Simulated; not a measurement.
Computed results, one entry a study.

```json
{"subject": "Lattice dynamics of CeC2 (I4/mmm)", "lattice_ang": [[-1.8511, 1.8511, 3.1234], [1.8511, -1.8511, 3.1234], [1.8511, 1.8511, -3.1234]], "atoms": [["Ce", 0.0, 0.0, 1.0], ["C", 0.3949, 0.3949, 1.0], ["C", 0.6051, 0.6051, 0.0]], "method": "DFT PBEsol, scalar-relativistic, plane waves, PAW", "program": "unnamed code", "settings_of_one_run": "cutoff 420 eV, 16×16×16 k-mesh, 4×4×4 q-mesh, Methfessel-Paxton occupations, smearing width 0.2 eV", "cost": "5 runs, 26 min in all on 8 threads of Arm Neoverse V2, shared host (the runs of this entry)", "notes": "This run has no spin polarisation, although Ce can carry a moment. The program’s warnings: eigensolver not converged, phonon interpolation lacks quadrupole term and vibrations at or below zero. With no gap, or one that is small against the smearing, the frequencies hang on the k mesh and the smearing, most of all near Kohn anomalies. The phonon runs are without spin polarisation, although Ce often carries a moment. The 4f shell is treated without a U, so valence and screening may be off. Spin-orbit coupling is left out, which can matter for the heavy elements here. A phonon run warned that its eigensolver left some bands unconverged in a pass. These are harmonic frequencies at zero temperature: anharmonic shifts, linewidths and thermal expansion are left out.", "results": {"space_group_after_relaxation_within_0p01_a": "I4/mmm", "volume_per_atom": "14.3 Å³", "electronic_character": "no gap on this mesh", "highest_optical_mode_at_the_zone_centre_no_lo_to_term": "1532 cm⁻¹", "lowest_optical_zone_centre_mode": "334 cm⁻¹", "lowest_mode_on_the_q_mesh_acoustic_modes_at_gamma_apart": "38.9 cm⁻¹", "highest_frequency_on_the_path_or_at_a_solved_wavevector": "1532 cm⁻¹", "imaginary_modes_on_the_4x4x4_q_mesh": "none"}}
```

[Logs are printed without paths, hosts, clocks, repeated set-up lines and the standing remarks that a program may print on its own settings, such as how far it seeks lower states.]

[Hosts, paths, dates, database ids (printed as entryN), source tags and the programs' standing remarks are cut or masked in the printed files.]
